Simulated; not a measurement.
# Angle-resolved view of the (001) face of NbRu (slab Nb3Ru4), part 2 of 3

Wanted: the bands by layer, the work function or ionisation potential, and valence spectra of the (001) face of NbRu (slab Nb3Ru4).

DFT, LDA, plane-wave PAW, default files, scalar-relativistic.

So far, work function, upper face (eV): step 3 (relaxing the atoms) 4.73.

### Step 4. Bands by layer

This is the main run. States are solved along the surface zone's path and weighed by where they lie along the normal, since photoemission sees the top layers.

File input.yaml:

```yaml
crystal:
  lattice:
    - [3.0, 0.0, 0.0]
    - [0.0, 3.0, 0.0]
    - [0.0, 0.0, 24.14]
  atoms:
    - { symbol: Ru, position: [0.5, 0.5, 0.695967815] }
    - { symbol: Nb, position: [1.0, 1.0, 0.6397431684] }
    - { symbol: Ru, position: [0.5, 0.5, 0.570008285] }
    - { symbol: Nb, position: [1.0, 1.0, 0.5] }
    - { symbol: Ru, position: [0.5, 0.5, 0.429991715] }
    - { symbol: Nb, position: [1.0, 1.0, 0.3602568316] }
    - { symbol: Ru, position: [0.5, 0.5, 0.304032185] }
kpoints:
  mp_grid: { grid: [12, 12, 1] }
scf:
  occupations: { method: fermi_dirac, width: 0.05 }
  n_extra_bands: 8
hamiltonian:
  xc: lda
  pseudopotentials: { kind: paw }
output:
  forces: true
  write_potential: true
  volumetric_format: []
  efg: { contact_densities: true }
  dos:
    projected: true
    de: 0.05
    e_range: [-30, 12]
    method: { smearing: { sigma: 0.15, scheme: gaussian } }
  eigenstates:
    kpoints:
      - [0.5, 0.5, 0.0]
      - [0.475, 0.475, 0.0]
      - [0.45, 0.45, 0.0]
      - [0.425, 0.425, 0.0]
      - [0.4, 0.4, 0.0]
      - [0.375, 0.375, 0.0]
      # [... 40 more points ...]
      - [0.5, 0.42857143, 0.0]
      - [0.5, 0.46428571, 0.0]
    e_range: [-8.0, 4.0]
    unfold:
      supercell_matrix: [[1, 0, 0], [0, 1, 0], [0, 0, 1]]
      layers:
        axis: 3
        edges: [0.138332, 0.395125, 0.408907, 0.591093, 0.604875, 0.861667]
```

Launch:

```console
$ dft run input.yaml --threads 4 --pin off --max-ram 8192MiB --backend cpu --events-out ev --progress --plain --runs-dir out
```

Numbers of over 12 decimals in the logs are rounded to 6 here.

The program printed:

```text
[...]
Crystal: 7 atoms, lattice volume = 217.260 Å³
Basis set: ecut = 420 eV, 4153 PW (Γ)
Bands: 60, of which v1, the nominal top of the filled ones, is band 52 counted from 1 (51 counted from 0)
Symmetry: 16 space group operations
[...]
k-points: 28 of 144
[...]
SCF iter   1: F=—  HF=-36359.158608 eV  |F-HF|=—  |Δ(HF+E_count)|=         —  Δρ=1.96e-2  dr2=1.01e1  ethr=1.77e-3  ⟨swp⟩=8.5  Hψ=7724  notcnv=0
[...]
SCF iter  10: F=-36358.884214 eV  HF=-36358.884214 eV  |F-HF|=1.30e-8  |Δ(HF+E_count)|=   2.57e-8  Δρ=3.20e-6  dr2=6.58e-8  ethr=9.71e-11  ⟨swp⟩=13.0  Hψ=15132  notcnv=0
SCF 1 converged in 10 iterations: F = -36358.884214 eV  dr2 = 6.58e-8
[...]
SCF converged after 10 iterations
Free energy (F): -36358.884214 eV
[...]
Internal energy: -36358.811933 eV  (E = F + TS)
E sigma→0 (E₀):  -36358.848074 eV
Entropy (-TS):   -0.072281 eV (-10.326 meV/atom)
Fermi energy:    7.966640 eV
[...]
--- Forces (eV/Å), atoms counted from 1 ---
  atom   1  Ru     0.00000000     0.00000000     0.15670046
  atom   2  Nb     0.00000000     0.00000000    -0.10333060
  atom   3  Ru     0.00000000     0.00000000     0.20052876
  atom   4  Nb     0.00000000    -0.00000000     0.00000000
  atom   5  Ru     0.00000000     0.00000000    -0.20052876
  atom   6  Nb     0.00000000     0.00000000     0.10333060
  atom   7  Ru     0.00000000     0.00000000    -0.15670046
  max |Σ_I F_I| component: 2.78e-17 eV/Å
[...]
atom   1  Ru V_zz =   +10.584338   η = 0.0000   by run symmetry: allowed
            electrostatic potential = -6789.717273 V   contact ρ = 716489.629303 e/Å³
  atom   2  Nb V_zz =    +3.062709   η = 0.0000   by run symmetry: allowed
            electrostatic potential = -6134.027585 V   contact ρ = 538600.631163 e/Å³
  atom   3  Ru V_zz =    +4.924899   η = 0.0000   by run symmetry: allowed
            electrostatic potential = -6789.296562 V   contact ρ = 716492.539336 e/Å³
  atom   4  Nb V_zz =    +0.808382   η = 0.0000   by run symmetry: allowed
            electrostatic potential = -6133.877435 V   contact ρ = 538592.234049 e/Å³
  atom   5  Ru V_zz =    +4.924899   η = 0.0000   by run symmetry: allowed
            electrostatic potential = -6789.296562 V   contact ρ = 716492.539336 e/Å³
  atom   6  Nb V_zz =    +3.062709   η = 0.0000   by run symmetry: allowed
            electrostatic potential = -6134.027585 V   contact ρ = 538600.631163 e/Å³
  atom   7  Ru V_zz =   +10.584338   η = 0.0000   by run symmetry: allowed
            electrostatic potential = -6789.717273 V   contact ρ = 716489.629303 e/Å³
--- Band table (eV; the first three rows and the last of 28) ---
  k-point 0: bands = [... 48 lower, 6.7227, 6.7227, 7.1774, 7.4349, 7.5343, 7.6383, 8.0277, 8.4857, ... 4 higher]
  k-point 1: bands = [... 48 lower, 6.8018, 6.9817, 7.1452, 7.1571, 7.7039, 7.8755, 8.1543, 8.5252, ... 4 higher]
  k-point 2: bands = [... 48 lower, 6.7094, 7.0108, 7.0764, 7.5128, 7.7832, 8.2746, 8.4075, 8.4569, ... 4 higher]
  k-point 27: bands = [... 48 lower, 8.3537, 8.5172, 8.5347, 8.6319, 8.8930, 8.8931, 9.1030, 10.0173, ... 4 higher]
```

Run time: 12 s. Hardware: 4 threads of AMD EPYC 7B13 (Zen 3), shared host; peak memory 0.91 GiB.

Numbers from this step:

```
free energy                                    : -36358.8842 eV
energy at zero smearing                        : -36358.8481 eV
smearing term TS                               : 0.07228 eV
Fermi energy                                   : 7.967 eV
share of occupied states in no projected shell : 0.0101 of the occupied states in the window
DOS at the Fermi level                         : 8.216 states/eV/cell
work function, upper face                      : 4.765 eV
work function, lower face                      : 4.765 eV
```

A(k,E), total over k along the path and E. Zero: Fermi level.

Ten even steps from '_' (0.1 eV⁻¹) to '@' (9.3 eV⁻¹), each cell a mean:
```
--------====++++==----------::::--====::::::==++++++++==----
**++==----====++++==------::::::--::..--====++++++****++++**
****==::....::::--==----::--==++--::::::--==++++++==----++**
++==++--::....::------------------==--==--::::----::::--==++
..::----::______..::::==++==----::::------::----::....--::..
__..::----........::==++++++++==----======++----------::..__
::....::--======++**##%%@@%%**++==++========++--::::==::..::
::::::::::--==++++**++++********++**++++--------====--::::::
....::==++============++++++++********====--::----====::....
----==++**++++==--++==::::::==++****========----====--------
========++**====++--..______..::====++++++++++==--::::======
++======++%%@@##--......__....::::::==++****####++==++++++++
====++****%%@@##++==--::::::::::..::::--====++**####**======
==++++++++====**==------------::------==--------++++++**++==
====----------==++==----::----==++==--::......--++++==--====
::------::::::::====----------======----------==--::------::
::::::....__....::--==------==------==--------..____..::::::
....____________....::------::::::..........____________....
________________......::::::......__________________________
__________________....______....____________________________
______________________......________________________________
____________________________________________________________
```
Columns: k along the path (Å⁻¹) from 0 to 3.58; rows upwards: E (eV) from -7.7 to 1.40.

A(k,E), top over k along the path and E. Zero: Fermi level.

Ten even steps from '_' (0.02 eV⁻¹) to '@' (3.29 eV⁻¹), each cell a mean:
```
::::::::::::------::::::::....::--====::::::--++==------::::
++--::::::------==--::::::::..::==::..------======++++--==++
==++--......::::------::::::==++--::::::----========----====
----++::........::::====--====::::::::--::::..::--::..--==--
..::--==..______....::==++==::::......::....::::::....--::..
____..--==........::--========--::::--------::::::::::::..__
......::==++====++**##%%@@%%**==--------------::::::--......
..::....::--++++**++++++==++****++++==--::::::----==::::::..
....::--====------::--::::::--==++++++------::::::----::....
----==++++====::::--::..__..::--====--------::::------==----
++++========------::__________..----==========--::::::==++++
++==----==**##++::..________......::--======++++==--======++
------====++**++==--::::::::::....::::::----==++++**==------
::::--::::::--==------------::::::::----::::::::==------::::
::::::::::::::::----::::::::::======::........::--::::::::::
::::::..........----::::::::::----::::::::::----::::::::::::
........______....::----::------::::::::::::::..____........
..________________..::::--::::......______________________..
____________________..........______________________________
____________________________________________________________
____________________________________________________________
____________________________________________________________
```
Columns: k along the path (Å⁻¹) from 0 to 3.58; rows upwards: E (eV) from -7.7 to 1.40.

A(k,E), middle over k along the path and E. Zero: Fermi level.

Values in eV⁻¹, 12 rows by 16 columns, each cell a mean:
```
1.73 1.71 1.84 2.43 1.81 1.42 1.59 1.07 0.79 0.67 0.83 1.26 1.85 2.22 2.03 1.73
2.29 1.36 0.82 0.83 1.36 0.99 0.83 1.05 1.29 1.28 1.16 1.28 1.68 1.32 1.15 2.31
0.94 0.89 0.60 0.37 0.64 1.23 1.32 1.38 1.51 1.62 1.88 1.48 1.37 0.95 1.09 0.91
0.70 1.03 0.63 0.78 1.21 1.85 1.93 1.81 1.61 1.98 1.99 2.03 1.28 1.03 1.21 0.71
0.56 1.16 1.47 1.31 1.84 1.99 2.64 2.48 2.08 2.10 1.76 1.43 1.31 1.43 0.96 0.55
0.97 1.18 2.24 1.98 1.88 1.51 0.79 1.03 1.96 1.91 1.63 1.76 1.53 1.27 0.83 0.96
1.48 1.75 2.65 3.67 1.85 0.97 0.79 0.87 0.78 1.05 1.91 2.35 2.73 2.28 1.90 1.49
2.46 2.41 2.22 1.96 1.87 1.38 1.22 1.22 1.22 1.31 1.30 1.11 1.46 2.49 2.45 2.46
1.35 1.41 1.07 0.98 1.39 1.46 1.29 1.40 1.82 1.79 1.19 1.02 1.42 1.27 1.48 1.35
0.80 0.47 0.20 0.28 0.73 1.04 1.31 1.22 0.92 0.84 0.82 0.86 0.36 0.20 0.45 0.80
0.13 0.10 0.08 0.08 0.28 0.64 0.50 0.58 0.51 0.14 0.12 0.12 0.09 0.08 0.10 0.13
0.06 0.05 0.05 0.05 0.07 0.24 0.54 0.39 0.10 0.06 0.06 0.05 0.05 0.05 0.05 0.06
```
Columns: k along the path (Å⁻¹) from 0 to 3.58; rows upwards: E (eV) from -7.7 to 1.40.

Peaks of A(k,E) at the labelled points: for each region the eleven nearest the zero at most, each over 6 % of that point's highest, and the highest may be left out; weight and spread sum the levels within three half widths or 0.3 eV, so near peaks share levels. Peaks of the spectral function, the first 40 of 86 rows:

| point | weight on | E (eV) | A (1/eV) | weight near the peak | rms spread of levels (eV) |
| --- | --- | --- | --- | --- | --- |
| M | total | -5.04 | 3.031 | 5 | 0.364 |
| M | total | -4.48 | 5.449 | 6 | 0.362 |
| M | total | -3.96 | 5.348 | 6 | 0.37 |
| M | total | -3.18 | 6.464 | 6 | 0.267 |
| M | total | -2.7 | 4.41 | 5 | 0.234 |
| M | total | -1.5 | 3.606 | 2 | 0 |
| M | total | 0.06 | 6.012 | 6 | 0.241 |
| M | total | 0.58 | 7.035 | 10 | 0.382 |
| M | total | 0.9 | 5.935 | 7 | 0.246 |
| M | top | -5.04 | 0.923 | 0.884 | 0.297 |
| M | top | -4.5 | 0.835 | 1.261 | 0.442 |
| M | top | -3.94 | 1.252 | 1.32 | 0.361 |
| M | top | -3.18 | 2.364 | 2.315 | 0.271 |
| M | top | -2.7 | 1.624 | 1.873 | 0.234 |
| M | top | -1.5 | 1.004 | 0.55 | 0 |
| M | top | 0.06 | 1.632 | 1.293 | 0.175 |
| M | top | 0.4 | 1.504 | 2.604 | 0.377 |
| M | top | 0.92 | 2.06 | 1.875 | 0.24 |
| M | middle | -5.38 | 1.686 | 1.321 | 0.192 |
| M | middle | -4.48 | 3.239 | 2.829 | 0.261 |
| M | middle | -3.98 | 2.298 | 2.815 | 0.316 |
| M | middle | -3.18 | 1.575 | 1.24 | 0.25 |
| M | middle | -2.7 | 1.014 | 1.127 | 0.231 |
| M | middle | -1.48 | 1.346 | 0.754 | 0 |
| M | middle | 0.06 | 2.441 | 3.149 | 0.256 |
| M | middle | 0.56 | 3.855 | 4.211 | 0.372 |
| M | middle | 1.1 | 1.745 | 2.948 | 0.246 |
| Γ | total | -6.28 | 2.441 | 3 | 0.239 |
| Γ | total | -5.76 | 4.772 | 5 | 0.357 |
| Γ | total | -4.64 | 2.996 | 5 | 0.441 |
| Γ | total | -4.1 | 4.261 | 4 | 0.29 |
| Γ | total | -1.94 | 5.641 | 7 | 0.345 |
| Γ | total | -1.32 | 10.74 | 8 | 0.197 |
| Γ | total | -0.46 | 5.566 | 5 | 0.278 |
| Γ | total | 0.02 | 3.189 | 5 | 0.387 |
| Γ | total | 0.52 | 2.858 | 3 | 0.384 |
| Γ | total | 1.12 | 4.957 | 4 | 0.229 |
| Γ | top | -7.16 | 0.335 | 0.161 | 0 |
| Γ | top | -6.28 | 0.781 | 0.808 | 0.249 |
| Γ | top | -5.72 | 1.308 | 1.465 | 0.367 |

The DOS has structure finer than the step of the table below, so its rows give means over 0.25 eV, whole bins alone (the curve runs from -8.97 to 1.12 eV). Peaks (eV: height): total -3.575: 11.7, -2.475: 10.4, -1.375: 11.0, 0.625: 9.50; Ru 4d -3.475: 7.29, -2.475: 7.01, -1.375: 8.49, 0.025: 4.87; Nb 4d -4.975: 3.24, -3.575: 3.93; Ru 5s -4.975: 0.770, -4.075: 0.657, -2.275: 0.655, -0.075: 0.819; Nb 5s -4.975: 0.777, -2.575: 0.368, -1.075: 0.334, 0.525: 0.283.

* holds the states left over by the projection beside any projected weight of its own, shared among the starred shells. The DOS by E, zero at the Fermi level; means over each step; values in states/eV/cell:

| E (eV) | total | Ru 4d | Nb 4d | Ru 5s | Nb 5s | Nb 5p* | Ru 5p* |
| --- | --- | --- | --- | --- | --- | --- | --- |
| -7.75 | 0 | 0 | 0 | 2.3e-6 | 3.3e-6 | 0 | 0 |
| -7.50 | 0.00232 | 0 | 0 | 9.5e-4 | 0.00135 | 1.1e-5 | 8.5e-6 |
| -7.25 | 0.0759 | 1.8e-4 | 2.2e-4 | 0.0310 | 0.0437 | 4.9e-4 | 3.3e-4 |
| -7.00 | 0.262 | 9.6e-4 | 0.00112 | 0.107 | 0.149 | 0.00221 | 0.00135 |
| -6.75 | 0.236 | 0.00195 | 0.00240 | 0.0960 | 0.132 | 0.00281 | 0.00157 |
| -6.50 | 0.426 | 0.00636 | 0.00861 | 0.171 | 0.229 | 0.00680 | 0.00369 |
| -6.25 | 0.460 | 0.00881 | 0.0159 | 0.181 | 0.242 | 0.00728 | 0.00485 |
| -6.00 | 0.831 | 0.0681 | 0.0770 | 0.289 | 0.374 | 0.0143 | 0.00899 |
| -5.75 | 2.05 | 0.593 | 0.592 | 0.386 | 0.448 | 0.0210 | 0.0142 |
| -5.50 | 4.27 | 1.66 | 1.54 | 0.502 | 0.519 | 0.0326 | 0.0219 |
| -5.25 | 6.12 | 2.70 | 2.19 | 0.558 | 0.600 | 0.0503 | 0.0307 |
| -5.00 | 8.12 | 3.57 | 3.02 | 0.699 | 0.715 | 0.0690 | 0.0481 |
| -4.75 | 7.42 | 3.53 | 2.63 | 0.481 | 0.672 | 0.0558 | 0.0490 |
| -4.50 | 8.74 | 4.82 | 2.64 | 0.487 | 0.669 | 0.0711 | 0.0497 |
| -4.25 | 9.41 | 5.42 | 2.65 | 0.560 | 0.650 | 0.0811 | 0.0556 |
| -4.00 | 10.9 | 6.16 | 3.49 | 0.619 | 0.429 | 0.0937 | 0.0755 |
| -3.75 | 10.8 | 6.43 | 3.65 | 0.425 | 0.138 | 0.0983 | 0.0788 |
| -3.50 | 11.5 | 7.13 | 3.79 | 0.296 | 0.0473 | 0.109 | 0.0768 |
| -3.25 | 8.88 | 5.67 | 2.82 | 0.199 | 0.0474 | 0.0851 | 0.0562 |
| -3.00 | 8.41 | 5.48 | 2.43 | 0.222 | 0.135 | 0.0892 | 0.0564 |
| -2.75 | 8.80 | 5.93 | 2.13 | 0.293 | 0.258 | 0.121 | 0.0697 |
| -2.50 | 10.2 | 6.93 | 2.22 | 0.482 | 0.349 | 0.160 | 0.0963 |
| -2.25 | 9.38 | 6.59 | 1.65 | 0.597 | 0.277 | 0.161 | 0.106 |
| -2.00 | 8.35 | 6.00 | 1.51 | 0.412 | 0.201 | 0.131 | 0.0972 |
| -1.75 | 9.13 | 7.00 | 1.49 | 0.318 | 0.111 | 0.114 | 0.0967 |
| -1.50 | 10.5 | 8.27 | 1.51 | 0.362 | 0.148 | 0.135 | 0.121 |
| -1.25 | 10.2 | 7.77 | 1.39 | 0.490 | 0.270 | 0.154 | 0.144 |
| -1.00 | 7.03 | 5.14 | 1.00 | 0.393 | 0.276 | 0.108 | 0.108 |
| -0.75 | 3.70 | 2.35 | 0.913 | 0.153 | 0.142 | 0.0658 | 0.0789 |
| -0.50 | 2.96 | 1.62 | 0.902 | 0.195 | 0.118 | 0.0530 | 0.0700 |
| -0.25 | 4.95 | 2.87 | 1.29 | 0.547 | 0.114 | 0.0569 | 0.0727 |
| 0.00 | 7.52 | 4.44 | 2.02 | 0.682 | 0.159 | 0.0956 | 0.123 |
| 0.25 | 5.26 | 2.56 | 2.07 | 0.304 | 0.165 | 0.0675 | 0.0917 |
| 0.50 | 7.77 | 3.23 | 3.68 | 0.338 | 0.257 | 0.112 | 0.162 |
| 0.75 | 9.39 | 4.22 | 4.28 | 0.451 | 0.173 | 0.109 | 0.162 |
| 1.00 | 8.94 | 3.77 | 4.35 | 0.425 | 0.133 | 0.108 | 0.153 |

This run's widths, added to any smearing of the DOS itself: Gaussian 0.6 eV, Lorentzian 0.1 eV plus 0.03 an eV of depth. The intensity by binding energy, zero at the Fermi level; values in % of the maximum within 13 eV:

| binding energy (eV) | 21.2 eV | 150 eV | 1486.7 eV | 2984.3 eV | 8047.8 eV |
| --- | --- | --- | --- | --- | --- |
| -1.0 | 1.30 | 1.40 | 1.40 | 1.42 | 1.56 |
| -0.5 | 4.36 | 4.66 | 4.65 | 4.77 | 5.47 |
| 0.0 | 26.0 | 27.7 | 27.5 | 28.4 | 33.5 |
| 0.5 | 37.0 | 39.4 | 39.3 | 40.1 | 45.2 |
| 1.0 | 61.4 | 69.2 | 71.1 | 71.8 | 75.2 |
| 1.5 | 85.7 | 97.5 | 99.8 | 99.8 | 99.5 |
| 2.0 | 80.8 | 89.3 | 92.2 | 92.7 | 94.9 |
| 2.5 | 84.3 | 90.0 | 92.4 | 93.1 | 96.5 |
| 3.0 | 86.4 | 88.7 | 88.3 | 87.8 | 85.6 |
| 3.5 | 98.8 | 98.9 | 96.7 | 96.0 | 93.3 |
| 4.0 | 92.9 | 93.4 | 91.4 | 92.4 | 99.9 |
| 4.5 | 75.3 | 75.9 | 73.9 | 76.2 | 91.0 |
| 5.0 | 60.4 | 60.3 | 56.3 | 59.1 | 77.3 |
| 5.5 | 34.6 | 35.3 | 32.2 | 34.9 | 52.1 |
| 6.0 | 10.7 | 12.2 | 10.8 | 13.0 | 26.3 |
| 6.5 | 3.20 | 4.36 | 3.82 | 5.24 | 13.6 |
| 7.0 | 1.66 | 2.31 | 2.05 | 2.84 | 7.44 |
| 7.5 | 1.08 | 1.29 | 1.19 | 1.45 | 2.99 |
| 8.0 | 0.779 | 0.845 | 0.800 | 0.882 | 1.38 |
| 8.5 | 0.598 | 0.635 | 0.607 | 0.651 | 0.921 |

Maxima picked by a test of local sharpness, so broad peaks and shoulders can be missing; peaks within 0.45 eV of a curve's cut are left out. Valence peaks, by row:

| photon energy (eV) | binding energy (eV) | height (% of the maximum within 13 eV) | main shell | its share (%) |
| --- | --- | --- | --- | --- |
| 21.2 | 3.65 | 100 | Ru 4d | 53.96 |
| 21.2 | 1.55 | 86.07 | Ru 4d | 76.31 |
| 150 | 3.65 | 100 | Ru 4d | 62.58 |
| 150 | 2.5 | 90.08 | Ru 4d | 73.35 |
| 150 | 1.55 | 97.77 | Ru 4d | 82 |
| 1487 | 3.6 | 97.61 | Ru 4d | 77.8 |
| 1487 | 2.4 | 92.74 | Ru 4d | 84.89 |
| 1487 | 1.5 | 100 | Ru 4d | 89.35 |
| 2984 | 3.65 | 97.18 | Ru 4d | 76.8 |
| 2984 | 2.4 | 93.55 | Ru 4d | 82.82 |
| 2984 | 1.5 | 100 | Ru 4d | 87.59 |
| 8048 | 3.95 | 100 | Ru 4d | 59.92 |
| 8048 | 2.35 | 97.74 | Ru 4d | 67.78 |
| 8048 | 1.5 | 99.64 | Ru 4d | 74.82 |

The planar mean, electrostatic potential oscillates, so the rows of the table below give means over windows of 1.64 Å about each position, cut where the curve ends. Its maxima inside the range that stand out by 2 % of the span (Å: eV): 8.0: -13.9, 9.5: -7.48, 11.2: -7.09, 13.0: -7.09, 14.6: -7.48, 16.1: -13.9. Its minima: 7.5: -19.8, 8.6: -19.3, 10.4: -19.5, 12.1: -18.9, 13.7: -19.5, 15.5: -19.3, 16.7: -19.8.

From the Fermi level. Planar mean, electrostatic potential against z; means over each step:

| z (Å) | planar mean, electrostatic potential (eV) |
| --- | --- |
| 0.82 | 4.76 |
| 2.46 | 4.76 |
| 4.10 | 4.74 |
| 5.74 | 3.19 |
| 7.38 | -14.5 |
| 9.02 | -14.0 |
| 10.66 | -13.6 |
| 12.30 | -13.4 |
| 13.94 | -13.7 |
| 15.58 | -15.7 |
| 17.22 | -10.1 |
| 18.86 | 4.26 |
| 20.50 | 4.75 |
| 22.14 | 4.76 |
| 23.78 | 4.76 |

[end of part 2 of 3]

[Logs are printed without paths, hosts, clocks, repeated set-up lines and the standing remarks that a program may print on its own settings, such as how far it seeks lower states.]

[Hosts, paths, dates, database ids (printed as entryN), source tags and the programs' standing remarks are cut or masked in the printed files.]

[Maps of the electrostatic potential energy from the program leave out the sawtooth potential of an applied field or a dipole correction, so their vacuum need not be flat; work functions include it.]
